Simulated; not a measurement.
## ZnS (F-43m): F_S, q = +1

How does the lattice of ZnS (F-43m) respond to F_S at charge +1, and which states lie at the filling edge? The model is a cell of 54 host atoms with 1 S taken out and 1 F put in.

Program: an electronic-structure code. Level of theory: plane-wave PAW DFT, r2SCAN; relaxation and single points of a defect supercell at fixed charge in a uniform background. Results are calculated unless marked as measured.

## (1) The structure

The cell holds 54 atoms: 27 Zn, 26 S and 1 F. Its edges and angles: a = 11.435 Å, b = 11.435 Å, c = 11.435 Å, α = 60.0°, β = 60.0°, γ = 60.0°. It derives from ZnS (space group F-43m). Nearest the centre at fractional (0.250, 0.583, 0.583): F10 at 0.00 Å, Zn35 at 2.33 Å, Zn17 at 2.33 Å, Zn29 at 2.33 Å, Zn33 at 2.33 Å, S16 at 3.81 Å, S12 at 3.81 Å, S52 at 3.81 Å. The cell carries charge +1.

Screening for the image-charge correction: ε∞ = 6.09, ε0 = 9.21, computed on the host (DFPT, PBEsol, on the r2SCAN cell), and a cell off the functional's own equilibrium shifts the ionic part.

The cell's shortest repeat is 11.4 Å.

## (2) Geometry, r2SCAN

Random displacements of about 0.05 Å break the site symmetry at the start, so that the relaxation can reach a distorted minimum if there is one. Forces are taken at one point at (¼, ¼, ¼). The cell holds 1 electron fewer than the neutral one, with a uniform background that keeps it neutral on the whole.

qp1.relax/input.yaml

```yaml
crystal:
  lattice:
    - [0.0, 8.08548368, 8.08548368]
    - [8.08548368, 0.0, 8.08548368]
    - [8.08548368, 8.08548368, 0.0]
  atoms:
    - { symbol: Zn, position: [0.0, 0.0, 0.0] }
    - { symbol: S, position: [0.25, 0.25, 0.25] }
    - { symbol: Zn, position: [0.0, 0.0, 0.33333333] }
    - { symbol: S, position: [0.25, 0.25, 0.58333333] }
    - { symbol: Zn, position: [0.0, 0.0, 0.66666667] }
    - { symbol: S, position: [0.25, 0.25, 0.91666667] }
    - { symbol: Zn, position: [0.0, 0.33333333, 0.0] }
    - { symbol: S, position: [0.25, 0.58333333, 0.25] }
    - { symbol: Zn, position: [0.0, 0.33333333, 0.33333333] }
    - { symbol: F, position: [0.25, 0.58333333, 0.58333333] }
    - { symbol: Zn, position: [0.0, 0.33333333, 0.66666667] }
    - { symbol: S, position: [0.25, 0.58333333, 0.91666667] }
    - { symbol: Zn, position: [0.0, 0.66666667, 0.0] }
    - { symbol: S, position: [0.25, 0.91666667, 0.25] }
    - { symbol: Zn, position: [0.0, 0.66666667, 0.33333333] }
    - { symbol: S, position: [0.25, 0.91666667, 0.58333333] }
    - { symbol: Zn, position: [0.0, 0.66666667, 0.66666667] }
    - { symbol: S, position: [0.25, 0.91666667, 0.91666667] }
    - { symbol: Zn, position: [0.33333333, 0.0, 0.0] }
    - { symbol: S, position: [0.58333333, 0.25, 0.25] }
    - { symbol: Zn, position: [0.33333333, 0.0, 0.33333333] }
    - { symbol: S, position: [0.58333333, 0.25, 0.58333333] }
    - { symbol: Zn, position: [0.33333333, 0.0, 0.66666667] }
    - { symbol: S, position: [0.58333333, 0.25, 0.91666667] }
    - { symbol: Zn, position: [0.33333333, 0.33333333, 0.0] }
    - { symbol: S, position: [0.58333333, 0.58333333, 0.25] }
    - { symbol: Zn, position: [0.33333333, 0.33333333, 0.33333333] }
    - { symbol: S, position: [0.58333333, 0.58333333, 0.58333333] }
    - { symbol: Zn, position: [0.33333333, 0.33333333, 0.66666667] }
    - { symbol: S, position: [0.58333333, 0.58333333, 0.91666667] }
    - { symbol: Zn, position: [0.33333333, 0.66666667, 0.0] }
    - { symbol: S, position: [0.58333333, 0.91666667, 0.25] }
    - { symbol: Zn, position: [0.33333333, 0.66666667, 0.33333333] }
    - { symbol: S, position: [0.58333333, 0.91666667, 0.58333333] }
    - { symbol: Zn, position: [0.33333333, 0.66666667, 0.66666667] }
    - { symbol: S, position: [0.58333333, 0.91666667, 0.91666667] }
    - { symbol: Zn, position: [0.66666667, 0.0, 0.0] }
    - { symbol: S, position: [0.91666667, 0.25, 0.25] }
    - { symbol: Zn, position: [0.66666667, 0.0, 0.33333333] }
    - { symbol: S, position: [0.91666667, 0.25, 0.58333333] }
    - { symbol: Zn, position: [0.66666667, 0.0, 0.66666667] }
    - { symbol: S, position: [0.91666667, 0.25, 0.91666667] }
    - { symbol: Zn, position: [0.66666667, 0.33333333, 0.0] }
    - { symbol: S, position: [0.91666667, 0.58333333, 0.25] }
    - { symbol: Zn, position: [0.66666667, 0.33333333, 0.33333333] }
    - { symbol: S, position: [0.91666667, 0.58333333, 0.58333333] }
    - { symbol: Zn, position: [0.66666667, 0.33333333, 0.66666667] }
    - { symbol: S, position: [0.91666667, 0.58333333, 0.91666667] }
    - { symbol: Zn, position: [0.66666667, 0.66666667, 0.0] }
    - { symbol: S, position: [0.91666667, 0.91666667, 0.25] }
    - { symbol: Zn, position: [0.66666667, 0.66666667, 0.33333333] }
    - { symbol: S, position: [0.91666667, 0.91666667, 0.58333333] }
    - { symbol: Zn, position: [0.66666667, 0.66666667, 0.66666667] }
    - { symbol: S, position: [0.91666667, 0.91666667, 0.91666667] }
  host:
    repeats: [3, 3, 3]
    atoms:
      - { symbol: Zn, position: [0.0, 0.0, 0.0] }
      - { symbol: S, position: [0.75, 0.75, 0.75] }
total_charge: 1
basis:
  ecutwfc: 500
  xc_grid: 2
hamiltonian:
  xc: r2scan
  pseudopotentials: { kind: paw, paw: { folder: soft_1 } }
kpoints:
  mp_grid: { grid: [1, 1, 1], shift: [0.25, 0.25, 0.25] }
scf:
  occupations: { method: fixed }
  max_iter: 100
output:
  forces: true
  charged_corrections:
    epsilon: 6.09
    static_epsilon: 9.21
    defect_position: [0.25, 0.583333, 0.583333]
relax:
  f_tol: 0.02
  max_steps: 80
  random_displacement: { amplitude: 0.05, seed: 8416 }
checkpoint:
  write: "../qp1.relax.run"
  compress: false
  write_wavefunctions: true
  write_every: 100000
```

Command:

```console
$ dft run input.yaml --threads 4 --pin off --max-ram 15073MiB --backend cpu --events-out ev --progress --plain --runs-dir out
```

Numbers of over 12 decimals in the logs are rounded to 6 here.

Log:

```text
[... repeated set-up lines and file paths are left out, and long positions are rounded to six places ...]
Engine: dft, x86_64-unknown-linux-gnu
Pseudopotentials: kind: paw
Pseudopotential: Zn, paw, valence charge 12, recommended cutoff 500 eV (meta_gga), soft_1/Zn.paw
Pseudopotential: S, paw, valence charge 6, recommended cutoff 500 eV (meta_gga), soft_1/S.paw
Pseudopotential: F, paw, valence charge 7, recommended cutoff 500 eV (meta_gga), soft_1/F.paw
Functional definition: r2SCAN
  parameter k0 = 0.174
  parameter k1 = 0.065
  parameter a1 = 4.9479
  exchange = r2scan_x(k0 = k0, k1 = k1, a1 = a1)
  correlation = r2scan_c
Crystal: 54 atoms, lattice volume = 1057.178 Å³
Basis set: ecut = 500 eV, 26813 PW (Γ), exchange–correlation on 180×180×180 points (8 copies of the dense FFT grid, shifted against one another)
Bands: 297, of which v1, the nominal top of the filled ones, is band 243 counted from 1 (242 counted from 0)
Symmetry: 1 space group operations
k-points: 1
Non-local potential: Zn, projectors of the file, l = 0: 2, l = 1: 2, l = 2: 3, l = 3: 1
Non-local potential: S, projectors of the file, l = 0: 2, l = 1: 2, l = 2: 1
Non-local potential: F, projectors of the file, l = 0: 2, l = 1: 2, l = 2: 1
PAW form: soft (Blöchl's): semilocal exchange-correlation on the pseudo side does not see the compensation charge
PAW frozen core: Zn, regenerated for the run's functional (the file was generated under x = pbe(κ = 0.804, μ = 0.219515), c = pbe(β = 0.066725))
PAW frozen core: S, regenerated for the run's functional (the file was generated under x = pbe(κ = 0.804, μ = 0.219515), c = pbe(β = 0.066725))
PAW frozen core: F, regenerated for the run's functional (the file was generated under x = pbe(κ = 0.804, μ = 0.219515), c = pbe(β = 0.066725))
PAW one-centre angular grid: Zn, 590 points (default); XC on 160 Gauss nodes
PAW one-centre angular grid: S, 302 points (default); XC on 160 Gauss nodes
PAW one-centre angular grid: F, 302 points (default); XC on 160 Gauss nodes
Initial density: superposition of atomic densities (chi_scale 0.1, normalization cell, long waves kept (reshape's long-wave potential 0.56 eV rms))
Initial wavefunctions: pseudopotential atomic-orbital guess
Functional: x = r2scan, c = r2scan; τ floored in thin density (d = 2e-4 eV/Å³)
SCF iter   1: F=—  HF=-114240.616924 eV  |F-HF|=—  |Δ(HF+E_count)|=         —  Δρ=1.54e-1  dr2=4.32e2  dr2_τ=7.45e0  ethr=3.10e-3  ⟨swp⟩=5.0  Hψ=1096  notcnv=0  defer=45
preconditioner: auto → Resta (q_TF=auto, 2.397 Å⁻¹)  ε∞=5.3  [insulator: Δε(μ)=0.104 eV  Ē_g=12.211 eV  n_scr=258 (ndim 8)  ℏωp=25.2 eV  f_vac=0.001  ε∞_Penn≈5.3]
SCF iter   2: F=—  HF=-114229.170721 eV  |F-HF|=—  |Δ(HF+E_count)|=    1.14e1  Δρ=9.72e-2  dr2=6.04e1  dr2_τ=9.03e0  ethr=3.10e-3  ⟨swp⟩=6.0  Hψ=1400  notcnv=0  defer=51
SCF iter   3: F=—  HF=-114212.341064 eV  |F-HF|=—  |Δ(HF+E_count)|=    1.68e1  Δρ=4.41e-2  dr2=1.58e1  dr2_τ=5.18e-1  ethr=3.10e-3  ⟨swp⟩=4.0  Hψ=828  notcnv=0  defer=52
SCF iter   4: F=—  HF=-114208.988289 eV  |F-HF|=—  |Δ(HF+E_count)|=    3.35e0  Δρ=1.72e-2  dr2=1.61e0  dr2_τ=1.12e-1  ethr=3.10e-3  ⟨swp⟩=4.0  Hψ=965  notcnv=0  defer=52
SCF iter   5: F=—  HF=-114208.747056 eV  |F-HF|=—  |Δ(HF+E_count)|=   2.41e-1  Δρ=5.94e-3  dr2=2.90e-1  dr2_τ=8.20e-3  ethr=3.31e-4  ⟨swp⟩=3.0  Hψ=571  notcnv=0  defer=52
SCF iter   6: F=—  HF=-114208.700137 eV  |F-HF|=—  |Δ(HF+E_count)|=   4.69e-2  Δρ=2.57e-3  dr2=7.89e-2  dr2_τ=1.72e-3  ethr=5.96e-5  ⟨swp⟩=2.0  Hψ=492  notcnv=0  defer=52
SCF iter   7: F=—  HF=-114208.692157 eV  |F-HF|=—  |Δ(HF+E_count)|=   7.98e-3  Δρ=9.14e-4  dr2=5.52e-3  dr2_τ=4.01e-4  ethr=1.62e-5  ⟨swp⟩=3.0  Hψ=574  notcnv=0  defer=52
SCF iter   8: F=—  HF=-114208.692466 eV  |F-HF|=—  |Δ(HF+E_count)|=   3.09e-4  Δρ=4.63e-4  dr2=1.55e-3  dr2_τ=4.72e-5  ethr=1.14e-6  ⟨swp⟩=2.0  Hψ=569  notcnv=0  defer=52
SCF iter   9: F=—  HF=-114208.692186 eV  |F-HF|=—  |Δ(HF+E_count)|=   2.80e-4  Δρ=1.30e-4  dr2=1.72e-4  dr2_τ=2.95e-6  ethr=3.20e-7  ⟨swp⟩=3.0  Hψ=493  notcnv=0  defer=52
SCF iter  10: F=-114208.692250 eV  HF=-114208.692249 eV  |F-HF|=1.27e-6  |Δ(HF+E_count)|=   6.24e-5  Δρ=2.83e-5  dr2=8.02e-6  dr2_τ=2.43e-7  ethr=2.06e-9  ⟨swp⟩=4.0  Hψ=1426  notcnv=0
SCF 1 converged in 10 iterations: F = -114208.692250 eV  dr2 = 8.02e-6
  greatest PAW one-centre occupation: 0.986 electrons in one spin orbital (limit 2), on the Zn atom at site 28 (counted from 0), in its partial waves of l = 2
relax step   1: F+E_penalty+E_count = -114208.69225004 eV  Δ(F+E_penalty+E_count) = +0.000e0 eV  max|allowed force component| = 8.288e-1 eV/Å  Δτ_max = 0.0000 Å  (10 SCF iters, dr2 threshold 1.00e-5 eV, accepted)
[... the SCF cycles and remarks between the steps are left out from here to the last step ...]
relax step   2: F+E_penalty+E_count = -114209.24861063 eV  Δ(F+E_penalty+E_count) = -5.564e-1 eV  max|allowed force component| = 4.052e-1 eV/Å  Δτ_max = 0.0565 Å  (7 SCF iters, dr2 threshold 4.29e-5 eV, accepted)
relax step   3: F+E_penalty+E_count = -114209.42932992 eV  Δ(F+E_penalty+E_count) = -1.807e-1 eV  max|allowed force component| = 1.133e-1 eV/Å  Δτ_max = 0.0434 Å  (7 SCF iters, dr2 threshold 1.03e-5 eV, accepted)
relax step   4: F+E_penalty+E_count = -114209.44442608 eV  Δ(F+E_penalty+E_count) = -1.510e-2 eV  max|allowed force component| = 9.574e-2 eV/Å  Δτ_max = 0.0224 Å  (7 SCF iters, dr2 threshold 1.00e-6 eV, accepted)
relax step   5: F+E_penalty+E_count = -114209.46135776 eV  Δ(F+E_penalty+E_count) = -1.693e-2 eV  max|allowed force component| = 9.011e-2 eV/Å  Δτ_max = 0.0657 Å  (8 SCF iters, dr2 threshold 7.16e-7 eV, accepted)
relax step   6: F+E_penalty+E_count = -114209.48368175 eV  Δ(F+E_penalty+E_count) = -2.232e-2 eV  max|allowed force component| = 1.462e-1 eV/Å  Δτ_max = 0.0736 Å  (7 SCF iters, dr2 threshold 5.80e-6 eV, accepted)
relax step   7: F+E_penalty+E_count = -114209.48154772 eV  Δ(F+E_penalty+E_count) = +2.134e-3 eV  max|allowed force component| = 4.041e-1 eV/Å  Δτ_max = 0.1951 Å  (7 SCF iters, dr2 threshold 1.89e-5 eV, rejected (line search))
relax step   8: F+E_penalty+E_count = -114209.51396805 eV  Δ(F+E_penalty+E_count) = -3.029e-2 eV  max|allowed force component| = 1.129e-1 eV/Å  Δτ_max = 0.0941 Å  (9 SCF iters, accepted)
relax step   9: F+E_penalty+E_count = -114209.54705860 eV  Δ(F+E_penalty+E_count) = -3.309e-2 eV  max|allowed force component| = 7.672e-2 eV/Å  Δτ_max = 0.0978 Å  (7 SCF iters, dr2 threshold 7.60e-6 eV, accepted)
relax step  10: F+E_penalty+E_count = -114209.57080714 eV  Δ(F+E_penalty+E_count) = -2.375e-2 eV  max|allowed force component| = 6.756e-2 eV/Å  Δτ_max = 0.1500 Å  (8 SCF iters, dr2 threshold 2.72e-6 eV, accepted)
relax step  11: F+E_penalty+E_count = -114209.56698255 eV  Δ(F+E_penalty+E_count) = +3.825e-3 eV  max|allowed force component| = 1.212e-1 eV/Å  Δτ_max = 0.1005 Å  (8 SCF iters, dr2 threshold 2.11e-6 eV, rejected (line search))
relax step  12: F+E_penalty+E_count = -114209.57503462 eV  Δ(F+E_penalty+E_count) = -4.227e-3 eV  max|allowed force component| = 2.057e-2 eV/Å  Δτ_max = 0.0503 Å  (9 SCF iters, accepted)
relax step  13: F+E_penalty+E_count = -114209.57453239 eV  Δ(F+E_penalty+E_count) = +5.022e-4 eV  max|allowed force component| = 2.829e-2 eV/Å  Δτ_max = 0.0320 Å  (8 SCF iters, rejected (line search))
relax step  14: F+E_penalty+E_count = -114209.57571587 eV  Δ(F+E_penalty+E_count) = -6.813e-4 eV  max|allowed force component| = 8.237e-3 eV/Å  Δτ_max = 0.0156 Å  (7 SCF iters, accepted)
SCF iter   1: F=—  HF=-114209.566514 eV  |F-HF|=—  |Δ(HF+E_count)|=         —  Δρ=1.14e-3  dr2=7.94e-3  dr2_τ=2.77e-2  ethr=1.53e-5  ⟨swp⟩=6.0  Hψ=676  notcnv=0  defer=52
SCF iter   2: F=—  HF=-114209.575634 eV  |F-HF|=—  |Δ(HF+E_count)|=   9.12e-3  Δρ=4.71e-4  dr2=1.75e-3  dr2_τ=6.41e-5  ethr=1.63e-6  ⟨swp⟩=3.0  Hψ=571  notcnv=0  defer=52
SCF iter   3: F=—  HF=-114209.575200 eV  |F-HF|=—  |Δ(HF+E_count)|=   4.34e-4  Δρ=1.22e-4  dr2=1.74e-4  dr2_τ=7.76e-6  ethr=3.61e-7  ⟨swp⟩=2.0  Hψ=492  notcnv=0  defer=52
SCF iter   4: F=—  HF=-114209.575172 eV  |F-HF|=—  |Δ(HF+E_count)|=   2.80e-5  Δρ=7.50e-5  dr2=4.81e-5  dr2_τ=2.63e-6  ethr=3.58e-8  ⟨swp⟩=2.0  Hψ=476  notcnv=0  defer=50
SCF iter   5: F=—  HF=-114209.575820 eV  |F-HF|=—  |Δ(HF+E_count)|=   6.48e-4  Δρ=2.25e-5  dr2=7.18e-6  dr2_τ=2.31e-7  ethr=9.90e-9  ⟨swp⟩=2.0  Hψ=476  notcnv=0  defer=50
SCF iter   6: F=—  HF=-114209.575821 eV  |F-HF|=—  |Δ(HF+E_count)|=   1.04e-6  Δρ=1.64e-5  dr2=1.90e-6  dr2_τ=6.99e-8  ethr=1.48e-9  ⟨swp⟩=2.0  Hψ=490  notcnv=0  defer=50
SCF iter   7: F=—  HF=-114209.575820 eV  |F-HF|=—  |Δ(HF+E_count)|=   3.74e-7  Δρ=5.27e-6  dr2=1.63e-7  dr2_τ=1.59e-8  ethr=3.92e-10  ⟨swp⟩=2.0  Hψ=490  notcnv=0  defer=50
SCF iter   8: F=-114209.575821 eV  HF=-114209.575821 eV  |F-HF|=5.85e-9  |Δ(HF+E_count)|=   7.59e-8  Δρ=1.10e-6  dr2=9.91e-9  dr2_τ=6.47e-10  ethr=2.06e-11  ⟨swp⟩=5.0  Hψ=1033  notcnv=0
SCF 15 converged in 8 iterations: F = -114209.575821 eV  dr2 = 9.91e-9
relax step  15: F+E_penalty+E_count = -114209.57582058 eV  Δ(F+E_penalty+E_count) = -1.047e-4 eV  max|allowed force component| = 8.469e-3 eV/Å  Δτ_max = 0.0220 Å  (8 SCF iters, accepted)
NSCF: frozen V_eff on 1 k-points
the band table was solved once a step of the walk had ended and its energy, with any forces and stress, was formed, with the checks that follow a solve (1305 applications of the Hamiltonian). They found nothing against the state; [...]
iter 1 solved again at ethr=2.04e-12 eV; its pass at ethr=3.10e-3 eV (dr2=9.92e-9 eV) is discarded
SCF iter   1: F=—  HF=-114209.575821 eV  |F-HF|=—  |Δ(HF+E_count)|=         —  Δρ=1.10e-6  dr2=9.92e-9  dr2_τ=6.47e-10  ethr=2.04e-12  ⟨swp⟩=2.0  Hψ=1069  notcnv=0
SCF iter   2: F=-114209.575821 eV  HF=-114209.575821 eV  |F-HF|=2.74e-9  |Δ(HF+E_count)|=   4.60e-9  Δρ=6.56e-7  dr2=4.35e-9  dr2_τ=2.06e-10  ethr=2.04e-12  ⟨swp⟩=3.0  Hψ=720  notcnv=0
SCF 16 converged in 2 iterations: F = -114209.575821 eV  dr2 = 4.35e-9
NSCF: frozen V_eff on 1 k-points
the band table was solved once a step of the walk had ended and its energy, with any forces and stress, was formed, with the checks that follow a solve (903 applications of the Hamiltonian). They found nothing against the state; [...]
SCF converged after 2 iterations
Free energy (F): -114209.575821 eV
Harris-Foulkes:  -114209.575821 eV  (|F-HF|=2.74e-9)
Internal energy: -114209.575821 eV  (E = F + TS)
E sigma→0 (E₀):  -114209.575821 eV
Fermi energy:    5.390551 eV
--- Per-component energies (eV) ---
  E_band       = -130.208912
  E_kinetic    = 6886.364137
  E_local      = -62070.931295  (includes V_loc(G=0)·N_el)
  E_nonlocal   = 23293.678042
  E_hartree    = 23747.905044
  E_xc         = -4138.890609
  E_vxc        = -3801.577186  (∫ρ·V_xc dr)
  E_paw        = -67991.809063  (= ΣΔE_a)
  E_vpaw       = -12120.862278  (= ΣTr[D̂ρ^β])
  E_aug_tail   = 0.002170  (compensation charges beyond the density's cutoff)
  E_vtau       = 187.307902  (kinetic-family band-sum trace: ∫τ·v_τ [+ j·A + Jᵃ·Aᵃ] dr)
  E_ewald      = -33928.078265
  E_core_change = -7.815982  (= ΣΔE_core)
  E_smearing   = -0.000000  (= −TS)
  E_closure    = -0.000000  (closes the sum)
  E_deformation_potential = 11.781832  (in the stress; not in F)
  Σ components = -114209.575821   (vs F -114209.575821, Δ=0.00e0)
--- Forces (eV/Å), atoms counted from 1 ---
  atom   1  Zn    -0.00035474    -0.00065013    -0.00051584
  atom   2  S      0.00007805    -0.00288119     0.00244133
  [... 7 atoms left out ...]
  atom  10  F      0.00728602    -0.00321013     0.00529984
  [... 1 atom left out ...]
  atom  12  S      0.00163136     0.00107569    -0.00156303
  [... 3 atoms left out ...]
  atom  16  S     -0.00305665     0.00337688    -0.00307862
  atom  17  Zn    -0.00345112     0.00275380     0.00288798
  [... 10 atoms left out ...]
  atom  28  S      0.00528394     0.00013520    -0.00092338
  atom  29  Zn    -0.00482842     0.00039846    -0.00144397
  [... 3 atoms left out ...]
  atom  33  Zn     0.00213117     0.00474992    -0.00187195
  [... 1 atom left out ...]
  atom  35  Zn    -0.00371821    -0.00272065    -0.00109460
  [... 12 atoms left out ...]
  atom  48  S     -0.00000175    -0.00313337     0.00214663
  [... 3 atoms left out ...]
  atom  52  S     -0.00092195     0.00535208    -0.00292548
  [... 2 atoms left out ...]
  max |Σ_I F_I| component: 1.55e-3 eV/Å
--- Charged-cell corrections in eV (Makov–Payne, q = +1.000 e, ε = 9.210) ---
  F (periodic)     = -114209.575821  (uncorrected; the corrections below are reported, never added to it)
  E_corr1          = +0.221642  (monopole, q²α_M/2εL)
  F Makov-Payne    = -114209.354178  (F + E_corr1; no measured alignment; for a localised charge, not one spread in a band: unchecked)
  no potential alignment in this run, which stands beside a crystal: run the host's input off dft write-host-input, and read the two finished runs by dft place-levels (neither reads a slab, a wire or a sheet, whose cell leaves a vacuum)
--- Band table (eV) ---
  k-point 0: bands = ["-18.5467", "-8.1717", "-7.8012", "-7.6724", [... 289 left out ...] "12.6050", "12.8082", "12.8240", "12.8672"]
--- Relaxed structure (15 steps of the walk, 12 accepted, 0 SCFs on fresh bases) ---
  F+E_penalty+E_count = -114209.57582058 eV   max|allowed force component| = 8.469e-3 eV/Å
  atoms:
    - { symbol: Zn, position: [0.000290, 0.000259, -0.001037] }
    - { symbol: S, position: [0.251601, 0.247794, 0.253293] }
    [... 7 atoms left out ...]
    - { symbol: F, position: [0.280310, 0.554380, 0.612412] }
    [... 1 atom left out ...]
    - { symbol: S, position: [0.249931, 0.580706, 0.917097] }
    [... 3 atoms left out ...]
    - { symbol: S, position: [0.252359, 0.908732, 0.584957] }
    - { symbol: Zn, position: [-0.045176, 0.681474, 0.681707] }
    [... 10 atoms left out ...]
    - { symbol: S, position: [0.584655, 0.580666, 0.582436] }
    - { symbol: Zn, position: [0.336360, 0.337983, 0.668835] }
    [... 3 atoms left out ...]
    - { symbol: Zn, position: [0.349036, 0.681368, 0.287725] }
    [... 1 atom left out ...]
    - { symbol: Zn, position: [0.336521, 0.657209, 0.668982] }
    [... 12 atoms left out ...]
    - { symbol: S, position: [0.917927, 0.581960, 0.919176] }
    [... 3 atoms left out ...]
    - { symbol: S, position: [0.916882, 0.919370, 0.582263] }
    [... 2 atoms left out ...]
```

The job ended after 7 min (4 threads of Intel Xeon Platinum 8375C at 2.90GHz (Ice Lake), shared host; peak memory 2.9 GiB).

Relaxation path:

```tsv
step	energy less that of the first step (eV)	largest force component (eV/Å)
1	0.0000	0.8288
2	-0.5564	0.4052
3	-0.7371	0.1133
4	-0.7522	0.0957
5	-0.7691	0.0901
6	-0.7914	0.1462
7	-0.7893	0.4041
8	-0.8217	0.1129
9	-0.8548	0.0767
10	-0.8786	0.0676
11	-0.8747	0.1212
12	-0.8828	0.0206
13	-0.8823	0.0283
14	-0.8835	0.0082
15	-0.8836	0.0085
```

Relaxation steps 7, 11, 13 were tried and not accepted.

The atoms that moved most (Å, from the sites as typed, ahead of the random displacement, the mean shift of all atoms taken out):

```tsv
atom	dx	dy	dz	length
F10	0.003	0.473	0.007	0.473
Zn17	0.244	-0.251	-0.249	0.430
Zn33	-0.248	-0.249	0.242	0.427
Zn29	0.057	0.034	0.058	0.089
Zn35	-0.055	0.037	-0.054	0.086
S4	0.056	0.027	0.055	0.083
S16	-0.049	0.025	-0.049	0.073
Zn53	0.004	-0.041	-0.031	0.051
```

The largest force component ends at 0.0085 eV/Å, within the tolerance of 0.02 eV/Å. The energy fell by 0.88 eV, counted from the randomly displaced start.

Neighbours of F10 at the end:

```tsv
atom	distance (Å)
Zn35	2.036
Zn29	2.045
Zn33	3.057
Zn17	3.064
S28	3.474
S12	3.476
S22	3.478
S6	3.480
```

(Continued in part 2 of 2.)

[Logs are printed without paths, hosts, clocks, repeated set-up lines and the standing remarks that a program may print on its own settings, such as how far it seeks lower states.]

[Hosts, paths, dates, database ids (printed as entryN), source tags and the programs' standing remarks are cut or masked in the printed files.]

[A defect's name tells the site on which it was built; relaxed atoms can leave that site.]

[For some hosts the program warned that the k-mesh of the response run may be too coarse for force constants and the static dielectric constant; such warnings are not shown here.]
